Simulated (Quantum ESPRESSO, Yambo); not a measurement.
# CdS (Greenockite): Bethe-Salpeter spectra with Yambo, part 3 of 4

Aim: follow the lowest exciton of CdS (Greenockite) as the mesh is refined.

Quantum ESPRESSO 7.5 and Yambo 5.3.0; PBE and many-body steps on it, plane waves. Known limits of the many-body steps: not at the basis limit; no spin-orbit coupling; coarse k mesh; bindings not settled in the k mesh.

So far. Step 8 (Triplet (no exchange term)): The lowest triplet lies at 1.841 eV; without spin-orbit coupling triplets are dark, so no spectrum is read. Step 9 (Empty states on the mesh, 6×6×4 mesh, 49 bands): On this mesh the gap is 1.219 eV.

**11. k mesh (6×6×4)**

This step: Bethe-Salpeter equation on PBE with a scissors shift, plane waves, norm-conserving pseudopotentials.

bse6.in reads:

```
optics
bss
bse
em1s
dipoles
rim_cut
RandQpts= 1000000
RandGvec= 1 RL
Chimod= "HARTREE"
BSKmod= "SEX"
BSEmod= "resonant"
BSSmod= "d"
BSENGexx= 20 Ry
BSENGBlk= 4 Ry
% BSEQptR
 1 | 1 |
%
% BSEBands
 21 | 30 |
%
% BEnRange
 0 | 4 | eV
%
% BDmRange
 0.1 | 0.1 | eV
%
BEnSteps= 81
% BLongDir
 1 | 0 | 0 |
%
% BndsRnXs
 9 | 49 |
%
NGsBlkXs= 4 Ry
% LongDrXs
 1 | 1 | 1 |
%
% KfnQP_E
 0.9 | 1.0 | 1.0 |
%
WRbsWF
FFTGvecs= 42 Ry
```

Run with:

```console
OMP_NUM_THREADS=1 mpirun -n 8 yambo -F bse6.in -J bse6 -C bse6 > bse6.log
```

The log of the run:

```text
 Yambo, version 5.3.0

 [02] CORE Variables Setup
 =========================

  [... cell, symmetries and grids as in the set-up ...]

  [02.05] Energies & Occupations
  ==============================

  [X] === General ===
  [X] Electronic Temperature                        :  0.000000  0.000000 [eV K]
  [X] Bosonic    Temperature                        :  0.000000  0.000000 [eV K]
  [X] Finite Temperature mode                       : no
  [X] El. density                                   :  0.52251E+24 [cm-3]
  [X] Fermi Level                                   :  6.936761 [eV]

  [X] === Gaps and Widths ===
  [X] Conduction Band Min                           :  1.218533 [eV]
  [X] Valence Band Max                              :  0.000000 [eV]
  [X] Filled Bands                                  :  26
  [X] Empty Bands                                   :   27   49
  [X] Direct Gap                                    :  1.218533 [eV]
  [X] Direct Gap localized at k                     :  1
  [X] Indirect Gap                                  :  1.218533 [eV]
  [X] Indirect Gap between kpts                     :  1  1
  [X] Last valence band width                       :  1.614494 [eV]
  [X] 1st conduction band width                     :  3.579619 [eV]

 [03] Transferred momenta grid and indexing
 ==========================================

 [BZ sampling] Q-grid is User defined and/or read from the database

 IBZ Q-points                                      :  24
 BZ  Q-points                                      :  144

 K/Q-points units:
 rlu = crystal or reduced units; cc = cartesian coordinates; iku = interal k-units

 Q [ 1]         [rlu]:  0.000000  0.000000  0.000000
 Q [ 2]         [rlu]:  0.000000  0.000000  0.250000
[...]
X band range                                     :    9   49
  X e/h energy range                               : -1.000000 -1.000000 [eV]
  X Time ordering                                  : T
  X Hxc Kernel                                     : HARTREE
  X Drude frequency                                :  0.000000  0.000000
  X poles                                          :  100.0000 [o/o]
  RL vectors in the sum                            :  3045
  [r,Vnl] included                                 : yes
  Field direction                                  :  0.577350E-5  0.577350E-5  0.577350E-5
  BZ energy Double Grid                            : no
  BZ energy DbGd points                            : 0
  BZ Q point size factor                           : -1.000000
  X Optical Averaged directions                    : none

 [08] Bethe Salpeter Equation driver
 ===================================

  [08.01] Bethe Salpeter Equation @q1
  ===================================

   [08.01.01] Transition pre-analysis @q1
   ======================================

   [08.01.02] Transition Groups build-up @q1
   =========================================

   [BSK] Transition groups (total):   96
   [BSK] Size (resonant):   3456
   [BSK]         (total):   3456
   [BSK] N. of matrices :  1

   [08.01.03] Loading Dipoles @q1
   ==============================

   [08.01.04] Independent Particles properties @q1
   ===============================================

   ==========================================================

   [BSE] Exchange components :  1039
   [BSE] Correlation components :   111   513

    [08.01.05.01] Screened interaction header I/O
    =============================================

    [08.01.05.02] Main kernel loop
    ==============================

    [08.01.05.03] Wave-Function Phases
    ==================================

    [BSE] WF phases found       :  77.56944 [o/o]

   [08.01.06] BSE solver(s) @q1
   ============================

   [SLK-Digonalization]  Pools        :  2
   [SLK-Digonalization]  BLACS grid   :  2  2

   [08.01.07] Diago Solver @q1
   ===========================

 [11] Game Over & Game summary
```

This step gave:

```yaml
transitions_in_the_window: 3456
direct_gap_of_the_transition_levels: 2.119 eV
lowest_state: 1.876 eV
first_strong_exciton_over_a_fiftieth_of_the_strongest_listed: 1.876 eV
binding_of_the_lowest_state_below_the_direct_gap: 0.2421 eV
coulomb_term_of_one_mesh_cell: 0.2748 eV
```

The binding is 0.88 times the screened Coulomb term of one mesh cell (0.27 eV), so it is not shown settled.

The lowest state lies at 1.876 eV, 0.242 eV under the direct gap.

The ε₂ has structure finer than the step of the table below, so its rows give means over 0.2 eV, whole bins alone (the curve runs from 0 to 4 eV). Peaks (eV: height): BSE 1.90: 6.66, 2.85: 5.96, 3.15: 5.09, 3.75: 10.5; no electron-hole interaction 2.10: 4.80, 3.15: 2.95, 3.45: 3.11.

Field along x; broadening 0.1 eV; transition window only. Limits: finite bands, cutoff and mesh; no spin-orbit coupling; exciton not shown settled in the k mesh. Table of ε₂ by photon energy; means over each step:

| photon energy (eV) | BSE | no electron-hole interaction |
| --- | --- | --- |
| 0.2 | 0.0703 | 0.0453 |
| 0.4 | 0.0825 | 0.0514 |
| 0.6 | 0.0993 | 0.0594 |
| 0.8 | 0.124 | 0.0701 |
| 1.0 | 0.163 | 0.0857 |
| 1.2 | 0.236 | 0.110 |
| 1.4 | 0.404 | 0.154 |
| 1.6 | 1.01 | 0.249 |
| 1.8 | 4.51 | 0.557 |
| 2.0 | 3.37 | 2.43 |
| 2.2 | 0.935 | 3.13 |
| 2.4 | 0.710 | 0.764 |
| 2.6 | 1.19 | 0.438 |
| 2.8 | 4.23 | 0.532 |
| 3.0 | 3.98 | 1.55 |
| 3.2 | 4.26 | 2.34 |
| 3.4 | 2.11 | 2.53 |
| 3.6 | 4.40 | 1.44 |
| 3.8 | 8.35 | 1.21 |

The program warns that the window of bands cuts a degenerate level, which breaks the symmetry of states and spectrum.

**12. Triplet (no exchange term)**

bse7.in, as its differences from bse6.in of step 11:

```diff
@@ -12,3 +12,3 @@
 BSSmod= "d"
-BSENGexx= 20 Ry
+BSENGexx= 1 RL
 BSENGBlk= 4 Ry
```

Run with:

```console
OMP_NUM_THREADS=1 mpirun -n 8 yambo -F bse7.in -J bse7,bse6_W -C bse7 > bse7.log
```

The log of the run:

```text
 Yambo, version 5.3.0

 [02] CORE Variables Setup
 =========================

  [... cell, symmetries and grids as in the set-up ...]

  [02.05] Energies & Occupations
  ==============================

  [X] === General ===
  [X] Electronic Temperature                        :  0.000000  0.000000 [eV K]
  [X] Bosonic    Temperature                        :  0.000000  0.000000 [eV K]
  [X] Finite Temperature mode                       : no
  [X] El. density                                   :  0.52251E+24 [cm-3]
[...]
=========================================

  [WARNING] [r,Vnl^pseudo] included in position and velocity dipoles.

  [WARNING] In case H contains other non local terms, these are neglected

 [07] Static Dielectric Matrix
 =============================

    [08.01.05.02] Main kernel loop
    ==============================

    [08.01.05.03] Wave-Function Phases
    ==================================

    [BSE] WF phases found       :  77.56944 [o/o]

   [08.01.06] BSE solver(s) @q1
   ============================

   [SLK-Digonalization]  Pools        :  2
   [SLK-Digonalization]  BLACS grid   :  2  2

   [08.01.07] Diago Solver @q1
   ===========================

 [11] Game Over & Game summary
```

The lowest triplet lies at 1.870 eV; without spin-orbit coupling triplets are dark, so no spectrum is read.

The program warns that the window of bands cuts a degenerate level, which breaks the symmetry of states and spectrum.

**13. Empty states on the mesh, 9×9×6 mesh, 49 bands**

This step: Quantum ESPRESSO 7.5; DFT, PBE, plane waves, norm-conserving pseudopotentials.

pw.in reads:

```
&control
  calculation = 'nscf'
  prefix = 'x'
  outdir = 'o'
  pseudo_dir = 'pseudo'
/
&system
  ibrav = 0
  nat = 4
  ntyp = 2
  ecutwfc = 94.0
  nbnd = 49
  force_symmorphic = .true.
/
&electrons
  conv_thr = 1e-9
  electron_maxstep = 80
  diago_full_acc = .true.
  diago_thr_init = 5e-6
/
ATOMIC_SPECIES
  Cd 112.41 Cd.upf
  S 32.06 S.upf
CELL_PARAMETERS angstrom
  4.1370000000 -0.0000000000 0.0000000000
  -2.0685000000 3.5827470955 0.0000000000
  0.0000000000 0.0000000000 6.7144000000
ATOMIC_POSITIONS crystal
  Cd 0.6666666667 0.3333333333 0.0000000000
  Cd 0.3333333333 0.6666666667 0.5000000000
  S 0.6666666667 0.3333333333 0.3750000000
  S 0.3333333333 0.6666666667 0.8750000000
K_POINTS automatic
  9 9 6 0 0 0
```

Run with:

```console
OMP_NUM_THREADS=1 mpirun -n 8 pw.x -nk 4 -in pw.in > pw.out
```

The log of the run:

```text
[banner, memory and clock lines left out]
Program PWSCF v.7.5 starts

     Atomic positions and unit cell read from directory:
     o/x.save/

     Message from routine setup:
     using ibrav=0 with symmetry is DISCOURAGED, use correct ibrav instead

     bravais-lattice index     =            0
     lattice parameter (alat)  =       7.8178  a.u.
     unit-cell volume          =     671.5920 (a.u.)^3
     number of atoms/cell      =            4
     number of atomic types    =            2
     number of electrons       =        52.00
[...]
-0.3322  -0.2403  -0.2403   0.1021   2.5541   6.1680   6.1680   6.8934
[...]
25.8813

          k = 0.0000 0.0000 0.1027 ( 10287 PWs)   bands (ev):

[...]
24.8365

          k = 0.0000 0.0000 0.2054 ( 10293 PWs)   bands (ev):

[...]
14.0560  14.0560  17.5878  17.5878  17.7345  18.7975  19.0543  19.0543
    20.6140  20.6140  21.2771  21.5363  22.6440  22.6440  24.4595  25.2804
    26.2738

          k = 0.0000 0.0000-0.3081 ( 10360 PWs)   bands (ev):

     [... further k-points ...]

     highest occupied, lowest unoccupied level (ev):     6.9368    8.1553

     XML data file, pseudopotentials, collected wavefunctions
```

The job ended after 41 s (8 MPI ranks; peak memory 0.63 GiB; 5 min of CPU time).

This step gave:

- gap: 1.219 eV
- k of the valence top: 0, 0, 0
- k of the conduction bottom: 0, 0, 0
- least direct gap: 1.219 eV
- k points computed: 62
- lowest point of the top converged band, above the valence top: 17.75 eV

On this mesh the gap is 1.219 eV.

**14. Conversion and set-up**

This step: Yambo 5.3.0; conversion and set-up on PBE, plane waves, norm-conserving pseudopotentials.

Run with:

```console
(cd o/x.save; p2y > p2y.log; mv SAVE ../..); yambo > setup.log
```

The log of the run:

```text
 Yambo, version 5.3.0

 [02] CORE Variables Setup
 =========================

  [02.01] Unit cells
  ==================

  Cell kind             :  HCP
  Atoms in the cell     :  Cd  S
  number of Cd atoms    :  2
  number of S  atoms    :  2

  List of atomic masses
  Mass of Cd    :  112.4100
  Mass of S     :  32.06000

  List of atomic coordinates    : [cc]
  Cd1       :  3.908898  2.256804  0.000000  order 1
  Cd2       : -0.39089E-09   4.5136       6.3442      order 2
  S1       :  3.908898  2.256804  4.758141  order 3
[...]
Q [ 1]         [rlu]:  0.000000  0.000000  0.000000
 Q [ 2]         [rlu]:  0.000000  0.000000  0.166667
 Q [ 3]         [rlu]:  0.000000  0.000000  0.333333
[...]
Q [ 8]         [rlu]:  0.40146E-17  0.11111     -0.50000
 Q [ 9]         [rlu]:  0.80292E-17  0.22222       0.0000
 Q [10]         [rlu]:  0.80292E-17  0.22222      0.16667
     [... 38 further rows ...]
 Q [49]         [rlu]: -0.40146E-17 -0.11111      0.16667
 Q [50]         [rlu]: -0.40146E-17 -0.11111      0.33333

 Remaining 12 points informations can be written running with -fatlog

  [03.01] X indexes
  =================

   [03.01.01] Sigma indexes
   ========================

 [06] Game Over & Game summary
```

**15. k mesh (9×9×6)**

This step: Bethe-Salpeter equation on PBE with a scissors shift, plane waves, norm-conserving pseudopotentials.

bse9.in, as its differences from bse7.in of step 12:

```diff
@@ -12,3 +12,3 @@
 BSSmod= "d"
-BSENGexx= 1 RL
+BSENGexx= 20 Ry
 BSENGBlk= 4 Ry
@@ -18,3 +18,3 @@
 % BSEBands
- 21 | 30 |
+ 21 | 27 |
 %
```

Run with:

```console
OMP_NUM_THREADS=1 mpirun -n 8 yambo -F bse9.in -J bse9 -C bse9 > bse9.log
```

The log of the run:

```text
 Yambo, version 5.3.0

 [02] CORE Variables Setup
 =========================

  [... cell, symmetries and grids as in the set-up ...]

  [02.05] Energies & Occupations
  ==============================

  [X] === General ===
  [X] Electronic Temperature                        :  0.000000  0.000000 [eV K]
  [X] Bosonic    Temperature                        :  0.000000  0.000000 [eV K]
  [X] Finite Temperature mode                       : no
  [X] El. density                                   :  0.52251E+24 [cm-3]
[...]
==========================================================

   [BSE] Exchange components :  1039
   [BSE] Correlation components :   111   573

    [08.01.05.01] Screened interaction header I/O
    =============================================

    [08.01.05.02] Main kernel loop
    ==============================

    [08.01.05.03] Wave-Function Phases
    ==================================

    [BSE] WF phases found       :  88.55607 [o/o]

   [08.01.06] BSE solver(s) @q1
   ============================

   [SLK-Digonalization]  Pools        :  2
   [SLK-Digonalization]  BLACS grid   :  2  2

   [08.01.07] Diago Solver @q1
   ===========================

 [11] Game Over & Game summary
```

This step gave:

```
transitions in the window                                      : 2916
direct gap of the transition levels                            : 2.119 eV
lowest state                                                   : 1.942 eV
first strong exciton (over a fiftieth of the strongest listed) : 1.942 eV
binding of the lowest state below the direct gap               : 0.1766 eV
Coulomb term of one mesh cell                                  : 0.1983 eV
```

The binding is 0.89 times the screened Coulomb term of one mesh cell (0.20 eV), so it is not shown settled.

The lowest state lies at 1.942 eV, 0.177 eV under the direct gap.

The window of bands is narrower than in the first exciton run, so this row is not like for like with it.

**16. Triplet (no exchange term)**

bse10.in, as its differences from bse9.in of step 15:

```diff
@@ -12,3 +12,3 @@
 BSSmod= "d"
-BSENGexx= 20 Ry
+BSENGexx= 1 RL
 BSENGBlk= 4 Ry
```

Run with:

```console
OMP_NUM_THREADS=1 mpirun -n 8 yambo -F bse10.in -J bse10,bse9_W -C bse10 > bse10.log
```

The log of the run:

```text
 Yambo, version 5.3.0

 [02] CORE Variables Setup
 =========================

  [... cell, symmetries and grids as in the set-up ...]

  [02.05] Energies & Occupations
  ==============================

  [X] === General ===
  [X] Electronic Temperature                        :  0.000000  0.000000 [eV K]
  [X] Bosonic    Temperature                        :  0.000000  0.000000 [eV K]
  [X] Finite Temperature mode                       : no
  [X] El. density                                   :  0.52251E+24 [cm-3]
[...]
=========================================

  [WARNING] [r,Vnl^pseudo] included in position and velocity dipoles.

  [WARNING] In case H contains other non local terms, these are neglected

 [07] Static Dielectric Matrix
 =============================

    [08.01.05.02] Main kernel loop
    ==============================

    [08.01.05.03] Wave-Function Phases
    ==================================

    [BSE] WF phases found       :  88.55607 [o/o]

   [08.01.06] BSE solver(s) @q1
   ============================

   [SLK-Digonalization]  Pools        :  2
   [SLK-Digonalization]  BLACS grid   :  2  2

   [08.01.07] Diago Solver @q1
   ===========================

 [11] Game Over & Game summary
```

The lowest triplet lies at 1.940 eV; without spin-orbit coupling triplets are dark, so no spectrum is read.

The program warns that the window of bands cuts a degenerate level, which breaks the symmetry of states and spectrum.

**17. Empty states on the mesh, 12×12×8 mesh, 49 bands**

This step: Quantum ESPRESSO 7.5; DFT, PBE, plane waves, norm-conserving pseudopotentials.

pw.in: that of step 13 with these lines changed.

```diff
@@ -33,2 +33,2 @@
 K_POINTS automatic
-  9 9 6 0 0 0
+  12 12 8 0 0 0
```

Run with:

```console
OMP_NUM_THREADS=1 mpirun -n 8 pw.x -nk 4 -in pw.in > pw.out
```

The log of the run:

```text
[banner, memory and clock lines left out]
Program PWSCF v.7.5 starts

     Atomic positions and unit cell read from directory:
     o/x.save/

     Message from routine setup:
     using ibrav=0 with symmetry is DISCOURAGED, use correct ibrav instead

     bravais-lattice index     =            0
     lattice parameter (alat)  =       7.8178  a.u.
     unit-cell volume          =     671.5920 (a.u.)^3
     number of atoms/cell      =            4
     number of atomic types    =            2
     number of electrons       =        52.00
[...]
4        S      tau(   4) = (  -0.0000000   0.5773503   1.4201354  )

     number of k points=   131

     Number of k-points >= 100: set verbosity='high' to print them.

     Dense  grid:    82519 G-vectors     FFT dimensions: (  50,  50,  80)

     The potential is recalculated from file :
     o/x.save/charge-density

     Starting wfcs are   28 randomized atomic wfcs +   21 random wfcs

     Band Structure Calculation

     End of band structure calculation

     Number of k-points >= 100: set verbosity='high' to print the bands.

     highest occupied, lowest unoccupied level (ev):     6.9368    8.1553

     XML data file, pseudopotentials, collected wavefunctions
```

Elapsed: 78 s, on 8 MPI ranks; peak memory 0.62 GiB; 10 min of CPU time.

This step gave:

| Quantity | Value |
| --- | --- |
| gap | 1.219 eV |
| k of the valence top | 0, 0, 0 |
| k of the conduction bottom | 0, 0, 0 |
| least direct gap | 1.219 eV |
| k points computed | 131 |
| lowest point of the top converged band, above the valence top | 17.72 eV |

On this mesh the gap is 1.219 eV.

**18. Conversion and set-up**

This step: Yambo 5.3.0; conversion and set-up on PBE, plane waves, norm-conserving pseudopotentials.

Run with:

```console
(cd o/x.save; p2y > p2y.log; mv SAVE ../..); yambo > setup.log
```

The log of the run:

```text
 Yambo, version 5.3.0

 [02] CORE Variables Setup
 =========================

  [02.01] Unit cells
  ==================

  Cell kind             :  HCP
  Atoms in the cell     :  Cd  S
  number of Cd atoms    :  2
  number of S  atoms    :  2

  List of atomic masses
  Mass of Cd    :  112.4100
  Mass of S     :  32.06000

  List of atomic coordinates    : [cc]
  Cd1       :  3.908898  2.256804  0.000000  order 1
  Cd2       : -0.39089E-09   4.5136       6.3442      order 2
  S1       :  3.908898  2.256804  4.758141  order 3
[...]
BZ  Q-points                                      :  1152

 K/Q-points units:
 rlu = crystal or reduced units; cc = cartesian coordinates; iku = interal k-units

 Q [  1]        [rlu]:  0.000000  0.000000  0.000000
 Q [  2]        [rlu]:  0.000000  0.000000  0.125000
 Q [  3]        [rlu]:  0.000000  0.000000  0.250000
[...]
[... 38 further rows ...]
 Q [ 49]        [rlu]:  0.083333  0.250000  0.375000
 Q [ 50]        [rlu]:  0.083333  0.250000 -0.500000

 Remaining 81 points informations can be written running with -fatlog

  [03.01] X indexes
  =================

   [03.01.01] Sigma indexes
   ========================

 [06] Game Over & Game summary
```

(Part 3 of 4 ends here.)

[Paths, hosts, dates, memory and timing lines, banners, echoed tables and standing remarks are left out of the program output.]

[Logs are printed without paths, hosts, clocks, repeated set-up lines and the standing remarks that a program may print on its own settings, such as how far it seeks lower states.]

[Runs of the session that timed out or met a known fault of the program may be left out.]

[Hosts, paths, dates, database ids (printed as entryN), source tags and the programs' standing remarks are cut or masked in the printed files.]
